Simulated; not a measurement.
## Collinear magnetic orders of FeNi: cost of one run

PBEsol; plane-wave spin-polarised DFT, collinear, default PAW files, self-consistent single point. The cell holds 4 atoms.

The cell is doubled to 4 atoms to hold this order.

input.yaml reads:

```yaml
crystal:
  lattice:
    - [2.5158644752, 1.452535032, 8.2632961254]
    - [0.0, 1.452535032, 8.2632961254]
    - [1.2579322376, -0.726267516, 8.2632961254]
  atoms:
    - { symbol: Fe, position: [0.0, 0.0, 0.0], spin: 2.8 }
    - { symbol: Fe, position: [0.5, 0.0, 0.0], spin: -2.8 }
    - { symbol: Ni, position: [0.75, 0.5, 0.5], spin: 1.0 }
    - { symbol: Ni, position: [0.25, 0.5, 0.5], spin: -1.0 }
magnetization:
  spin_polarized: true
kpoints:
  mp_grid: { grid: [8, 16, 16] }
hamiltonian:
  xc: pbesol
scf:
  occupations: { method: fermi_dirac, width: 0.1 }
  lower_state_search: "off"
checkpoint:
  write: ground.run
  compress: false
  write_wavefunctions: false
  write_every: 100000
```

Run with:

```console
> dft run input.yaml --threads 2 --pin off --max-ram 5120MiB --backend cpu --events-out ev --progress --plain --runs-dir out
```

The cutoff in use is 420 eV. For reference, a run of the same kind (2 atoms, 417 k-points, 23 bands, 457 plane waves and two spins; 21 SCF cycles) took 20 s and 0.55 GiB on the same hardware.

**Question.** How long does this run take on 2 threads of Arm Neoverse V2, shared host, and how much memory does it need?

A cutoff of 420 eV is a sphere of radius 10.5 Å⁻¹, so a cell of 45 Å³ holds about V·G³/6π² = 885 plane waves. Symmetry cuts the 8×16×16 mesh from 2048 to 213 points. The run has 213 k-points, 46 bands, 891 plane waves and two spins. Taking the work of a cycle as k-points × spins × bands × plane waves, that is 2 times the reference, or 39 s at the reference's 21 cycles. The run needed 23 SCF cycles, which makes it about 43 s. One copy of the wavefunctions takes 0.26 GiB at 16 bytes a coefficient, against 0.13 GiB in the reference; grids, projectors and work arrays come on top. Measured: about 40 s, with a peak of 0.71 GiB. The estimate holds within 25 %.

[Logs and program files are shortened in this print: banners, set-up blocks, solver, clock and traceback lines can be left out without a mark of their own.]

[Logs are printed without paths, hosts, clocks, repeated set-up lines and the standing remarks that a program may print on its own settings, such as how far it seeks lower states.]

[Hosts, paths, dates, database ids (printed as entryN), source tags and the programs' standing remarks are cut or masked in the printed files.]

[Where a cell is said to come from a database of computed structures, the database is the Materials Project.]
